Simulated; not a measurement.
# GaN (P6_3mc): gap on mesh against volume, fitted and tested on a withheld row

The database entry behind the starting cell differs from later determinations by our own check (about 0.3 % short, ideal inner coordinate), so it need not match the best structure at ambient conditions.

System: GaN (P6_3mc), 2 N and 2 Ga in the cell. From the study “Phonons of GaN (P6_3mc) against volume”.

Method: DFT PBE, scalar-relativistic, plane waves, PAW; PAW set soft_1. Settings shared by all rows: cutoff 420 eV. Only the zone centre was solved, so an instability at another wavevector cannot show here.

Each row is one cell with its response, relaxed at fixed volume as far as symmetry leaves anything free; energies are extrapolated to zero smearing, and E0 is that at rest; the axis is the Cartesian z axis of the cell; shape and atoms are relaxed in each cell where symmetry leaves them free.

Results; the value marked ? is withheld:

```csv
volume (Å³/atom),gap on mesh (eV)
10.585,2.409
10.82,2.264
11.055,2.121
11.29,1.981
11.526,1.844
11.643,1.777
11.761,1.710
11.996,?
12.231,1.451
12.467,1.326
```

Q: Choose a law, fit it, and give the withheld gap on mesh (volume = 11.996 Å³/atom).

**Law.** While the same band edges bound the gap, it moves smoothly with the deformation; a parabola in u = ln(V/11.643) holds the slope and its change. In symbols, E_g = c0 + c1 u + c2 u², with gap on mesh in eV.

**Fit.** Least squares on 9 rows gives c0 = 1.77706, c1 = -6.6186 and c2 = 0.21677.

```csv
volume (Å³/atom),u,computed,fit,computed − fit
10.585,-0.095267,2.409,2.4096,-0.0006
10.82,-0.073309,2.264,2.2634,0.0006
11.055,-0.051822,2.121,2.1206,0.0004
11.29,-0.030788,1.981,1.9810,0.0000
11.526,-0.0101,1.844,1.8439,0.0001
11.643,0,1.777,1.7771,-0.0001
11.761,0.010084,1.710,1.7103,-0.0003
12.231,0.049269,1.451,1.4515,-0.0005
12.467,0.06838,1.326,1.3255,0.0005
```

The slope at u = 0 is -6.62 eV per unit of ln V, the volume deformation potential of the gap.

**Prediction.** At volume = 11.996 Å³/atom, u = 0.029868, so the law predicts 1.5796 eV. The computed value is 1.579 eV, within one unit of its last digit of the prediction. The row lies between fitted rows, so this is an interpolation. The miss is of the size of the rounding of the printed values.

Measured cost of this study's runs, whether or not they are used above (PBE, GaN, 4 atoms, cutoff 420 eV), all on 4 threads of Arm Neoverse V2, shared host:

| run | k-mesh | runs | wall time |
| --- | --- | --- | --- |
| cell relaxation | 12×12×6 | 1 | 15 s |
| cell relaxation | 18×18×8 | 10 | 9.5 to 19 s each |
| DFPT phonons and Raman tensors | 18×18×8 | 1 | 13 min |
| DFPT phonons | 18×18×8 | 9 | 3 to 3.6 min each |

[Logs are printed without paths, hosts, clocks, repeated set-up lines and the standing remarks that a program may print on its own settings, such as how far it seeks lower states.]

[Hosts, paths, dates, database ids (printed as entryN), source tags and the programs' standing remarks are cut or masked in the printed files.]
